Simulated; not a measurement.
# The (110) face of bcc Cs (4-atom slab): surface electronic structure, part 2 of 2

Aim: the bands that angle-resolved photoemission would see on the (110) face of bcc Cs (4-atom slab), and the vacuum level. Spin–orbit coupling is left out of the bands unless a step names it.

DFT, PBEsol, plane-wave PAW, default files, scalar-relativistic.

So far, work function, upper face (eV): step 2 (relaxing the atoms) 2.10.

## Step 3: Bands by layer (continued)

The DOS has structure finer than the step of the table below, so its rows give means over 1 eV, whole bins alone (the curve runs from -26.0 to 3.12 eV). Peaks (eV: height): total -23.9: 18.0, -10.7: 53.7, 0.9: 14.3; Cs 5p -10.7: 53.5; Cs 6s 0.0: 4.76; Cs 6p* 0.9: 13.9; Cs 5s -23.9: 17.9.

* holds the states left over by the projection beside any projected weight of its own. Table of DOS by E, zero at the Fermi level; means over each step; values in states/eV/cell:

```csv
E (eV),total,Cs 5p,Cs 6s,Cs 6p*,Cs 5s
-25,1.3e-4,0,0,0,1.3e-4
-24,7.97,1.7e-4,0.0285,0,7.94
-23,0.0266,0,1.1e-4,0,0.0265
-22,0,0,0,0,0
-21,0,0,0,0,0
-20,0,0,0,0,0
-19,0,0,0,0,0
-18,0,0,0,0,0
-17,0,0,0,0,0
-16,0,0,0,0,0
-15,0,0,0,0,0
-14,0,0,0,0,0
-13,0,0,0,0,0
-12,0,0,0,0,0
-11,21.0,20.9,0.0785,0.00143,0
-10,2.98,2.97,0.00951,1.6e-4,0
-9,0,0,0,0,0
-8,0,0,0,0,0
-7,0,0,0,0,0
-6,0,0,0,0,0
-5,0,0,0,0,0
-4,0,0,0,0,0
-3,0,0,0,0,0
-2,0.0999,0,0.0988,0.00105,0
-1,1.91,0,1.86,0.0545,0
0,4.67,0,4.00,0.672,0
1,11.2,0,0.890,10.3,0
2,10.6,0,0.380,10.2,0
```

This run's widths, added to any smearing of the DOS itself: Gaussian 0.35 eV, Lorentzian 0.05 eV plus 0.08 an eV of depth. Table of intensity by binding energy, zero at the Fermi level; values in % of the maximum within 13 eV:

| binding energy (eV) | 21.2 eV | 40.8 eV | 100 eV | 1486.7 eV | 5950 eV |
| --- | --- | --- | --- | --- | --- |
| -1 | 0.176 | 0.181 | 0.238 | 0.218 | 0.236 |
| 0 | 0.261 | 0.612 | 2.07 | 1.25 | 1.66 |
| 1 | 0.290 | 0.586 | 1.84 | 1.11 | 1.46 |
| 2 | 0.318 | 0.330 | 0.435 | 0.398 | 0.431 |
| 3 | 0.404 | 0.404 | 0.469 | 0.455 | 0.476 |
| 4 | 0.533 | 0.529 | 0.595 | 0.585 | 0.607 |
| 5 | 0.735 | 0.725 | 0.797 | 0.793 | 0.816 |
| 6 | 1.08 | 1.06 | 1.14 | 1.14 | 1.17 |
| 7 | 1.73 | 1.68 | 1.78 | 1.81 | 1.84 |
| 8 | 3.21 | 3.09 | 3.21 | 3.33 | 3.37 |
| 9 | 7.89 | 7.42 | 7.63 | 8.14 | 8.22 |
| 10 | 37.0 | 33.1 | 34.1 | 38.6 | 39.1 |
| 11 | 83.1 | 87.4 | 86.4 | 80.8 | 80.1 |
| 12 | - | 15.0 | 15.0 | 13.9 | 13.8 |
| 13 | - | 4.79 | 4.95 | 4.69 | 4.73 |
| 14 | - | 2.31 | 2.54 | 2.41 | 2.47 |
| 15 | - | 1.37 | 1.66 | 1.54 | 1.64 |
| 16 | - | 0.912 | 1.28 | 1.16 | 1.28 |
| 17 | - | 0.664 | 1.15 | 1.00 | 1.16 |
| 18 | - | 0.521 | 1.18 | 0.987 | 1.21 |
| 19 | - | 0.442 | 1.39 | 1.12 | 1.43 |
| 20 | - | 0.417 | 1.87 | 1.46 | 1.96 |
| 21 | - | 0.460 | 2.94 | 2.27 | 3.13 |
| 22 | - | 0.658 | 5.70 | 4.39 | 6.16 |
| 23 | - | 1.34 | 14.1 | 10.9 | 15.5 |
| 24 | - | 2.39 | 26.4 | 19.1 | 27.0 |
| 25 | - | 1.29 | 13.6 | 9.43 | 13.2 |

Maxima picked by a test of local sharpness, so broad peaks and shoulders can be missing; peaks within 0.45 eV of a curve's cut are left out. Valence peaks, by row:

| photon energy (eV) | binding energy (eV) | height (% of the maximum within 13 eV) | main shell | its share (%) |
| --- | --- | --- | --- | --- |
| 40.8 | 10.75 | 100 | Cs 5p | 99.98 |
| 100 | 24 | 26.45 | Cs 5s | 99.45 |
| 100 | 10.75 | 100 | Cs 5p | 99.81 |
| 1487 | 23.9 | 19.22 | Cs 5s | 99.26 |
| 1487 | 10.7 | 100 | Cs 5p | 99.87 |
| 5950 | 23.9 | 27.16 | Cs 5s | 99.47 |
| 5950 | 10.7 | 100 | Cs 5p | 99.81 |

From the Fermi level. Table of planar mean, electrostatic potential by z:

```
z (Å)  planar mean, electrostatic potential (eV)
  0.0                                       2.10
  0.5                                       2.10
  1.0                                       2.10
  1.5                                       2.10
  2.0                                       2.09
  2.5                                       2.07
  3.0                                       2.03
  3.5                                       1.96
  4.0                                       1.81
  4.5                                       1.52
  5.0                                      0.938
  5.5                                     -0.640
  6.0                                      -3.13
  6.5                                      -3.84
  7.0                                      -2.96
  7.5                                     -0.323
  8.0                                       1.34
  8.5                                       1.82
  9.0                                       1.69
  9.5                                      0.871
 10.0                                      -1.56
 10.5                                      -3.49
 11.0                                      -3.60
 11.5                                      -2.01
 12.0                                      0.618
 12.5                                       1.62
 13.0                                       1.82
 13.5                                       1.46
 14.0                                     0.0873
 14.5                                      -2.63
 15.0                                      -3.71
 15.5                                      -3.18
 16.0                                     -0.792
 16.5                                       1.18
 17.0                                       1.78
 17.5                                       1.76
 18.0                                       1.08
 18.5                                      -1.09
 19.0                                      -3.36
 19.5                                      -3.81
 20.0                                      -2.64
 20.5                                    -0.0353
 21.0                                       1.14
 21.5                                       1.61
 22.0                                       1.86
 22.5                                       1.98
 23.0                                       2.05
 23.5                                       2.08
 24.0                                       2.09
 24.5                                       2.10
 25.0                                       2.10
 25.5                                       2.10
```

Window up to 3.1 eV. Shell moments, by row:

```csv
element,shell,occupied states an atom,centre of occupied part (eV),rms width of occupied part (eV),centre up to the window's top (eV),rms width up to the window's top (eV)
Cs,5s,1.993,-23.92,0.1515,-23.92,0.1515
Cs,6s,0.9833,-0.9852,2.504,-0.1573,2.077
Cs,5p,5.978,-10.7,0.1591,-10.7,0.1591
Cs,6p*,0.04821,-0.4576,0.9986,1.888,0.8212
```

Recipe: projected DOS times atomic cross section and asymmetry factor (unpolarised light, 54.7° from the beam), occupied states only, Fermi edge at 300 K, a Lorentzian width of 0.05 eV growing by 0.08 eV per eV of binding energy, and a resolution of 0.35 eV. Each atom is damped by exp[−depth/(λ cos θ)], θ = 60° from the normal, λ from the universal curve. Curves are cut 10 eV under the photon energy, above any shell that the free atom's threshold puts out of reach, or at the lower edge of the window: 11.2 eV at 21.2 eV, 26 eV at 40.8 eV, 26 eV at 100 eV, 26 eV at 1486.7 eV and 26 eV at 5950 eV. A star in tables and legends marks shells that hold the states left over by the projection (0.4 % of the filled ones), a stand-in for orbitals that the files don't project on. Matrix elements of the solid and inelastic losses aren't modelled, nor non-dipole terms, which matter above 3 keV.

Share of each shell in the spectrum's area (%), by photon energy:

| shell | 21.2 eV | 40.8 eV | 100 eV | 1486.7 eV | 5950 eV |
| --- | --- | --- | --- | --- | --- |
| Cs 5s | 0.0 | 4.0 | 32.3 | 25.8 | 32.9 |
| Cs 5p | 99.9 | 95.6 | 66.3 | 73.4 | 66.1 |

Regions along c: top from 17.2 to 23.4 Å, middle from 10.8 to 15.1 Å.

States with weight above 0.08 nearest the zero at (½,0) of the zone, within the window kept, -1.6 to 3.4 eV (levels that the program groups as degenerate share a row):

| E (eV) | weight, total | weight, top | weight, middle |
| --- | --- | --- | --- |
| 0.13 | 1.00 | 0.16 | 0.36 |
| 0.41 | 1.00 | 0.38 | 0.06 |
| 0.66 | 1.00 | 0.16 | 0.37 |
| 0.66 | 1.00 | 0.34 | 0.19 |
| 0.67 | 1.00 | 0.12 | 0.38 |
| 0.72 | 1.00 | 0.26 | 0.06 |
| 0.85 | 1.00 | 0.10 | 0.56 |
| 1.40 | 1.00 | 0.48 | 0.00 |
| 1.41 | 1.00 | 0.49 | 0.00 |
| 1.75 | 1.00 | 0.15 | 0.39 |

States with weight above 0.08 nearest the zero at Γ of the zone, within the window kept, -1.6 to 3.4 eV (levels that the program groups as degenerate share a row):

```csv
E (eV),"weight, total","weight, top","weight, middle"
-1.61,1.00,0.16,0.37
-1.31,1.00,0.35,0.05
-0.82,1.00,0.32,0.29
-0.28,1.00,0.19,0.25
0.71,1.00,0.31,0.11
0.94,1.00,0.36,0.10
1.29,1.00,0.20,0.22
1.68,1.00,0.21,0.30
1.79,1.00,0.40,0.07
1.86,1.00,0.27,0.23
```

States with weight above 0.08 nearest the zero at (0,½) of the zone, within the window kept, -1.6 to 3.4 eV (levels that the program groups as degenerate share a row):

```
E (eV)  weight, total  weight, top  weight, middle
  0.02           2.00         0.22            0.92
  0.13           2.00         0.71            0.07
  0.90           2.00         0.68            0.47
  1.06           2.00         0.65            0.42
  1.32           2.00         0.53            0.26
  1.59           2.00         0.21            0.86
  2.05           2.00         0.83            0.02
  3.13           2.00         0.33            0.51
  3.18           2.00         0.69            0.20
```

States with weight above 0.08 nearest the zero at (½,½) of the zone, within the window kept, -1.6 to 3.4 eV (levels that the program groups as degenerate share a row):

```
E (eV)  weight, total  weight, top  weight, middle
  0.02           2.00         0.22            0.92
  0.13           2.00         0.71            0.07
  0.90           2.00         0.68            0.47
  1.06           2.00         0.65            0.42
  1.32           2.00         0.53            0.26
  1.59           2.00         0.21            0.86
  2.05           2.00         0.83            0.02
  3.13           2.00         0.33            0.51
  3.18           2.00         0.69            0.20
```

The largest force component on a free atom is 0.012 eV/Å, so the atoms are at rest for these settings too. At the Fermi level the DOS is 5.23 states/eV a cell, and on the broadened curves Cs 6s holds 90 % of the total there.

## Step 4: Results

| Item | Value |
| --- | --- |
| work function | 2.10 eV |

**Reading.** The Fermi level of the (110) face of bcc Cs (4-atom slab) lies 2.10 eV below the vacuum. At 1486.7 eV the valence spectrum has its highest listed peak within 13 eV at 10.7 eV (Cs 5p). The shell named is the one with most of the intensity, cross sections included, not always the one with most states there. Small or evenly spaced maxima in the DOS and spectra can be ripples of the k-mesh or the slab's few quantum-well levels. Spin–orbit coupling is left out, which matters for the heavy atoms here. The slab's own atoms span 12.9 Å, so bulk bands appear as a few quantum-well levels, and states of the two faces can mix.

What the underlying runs cost (PBEsol, Cs, 4 atoms, cutoff 420 eV), all on 4 threads of Intel Xeon 6975P-C (Granite Rapids), shared host:

| run | k-mesh | wall time |
| --- | --- | --- |
| relaxation of atoms | 10×10×1 | 11 s |
| SCF, states at listed k-points, fields at the nuclei and DOS | 12×12×1 | 18 s |

[Logs are printed without paths, hosts, clocks, repeated set-up lines and the standing remarks that a program may print on its own settings, such as how far it seeks lower states.]

[Hosts, paths, dates, database ids (printed as entryN), source tags and the programs' standing remarks are cut or masked in the printed files.]

[Maps of the electrostatic potential energy from the program leave out the sawtooth potential of an applied field or a dipole correction, so their vacuum need not be flat; work functions include it.]
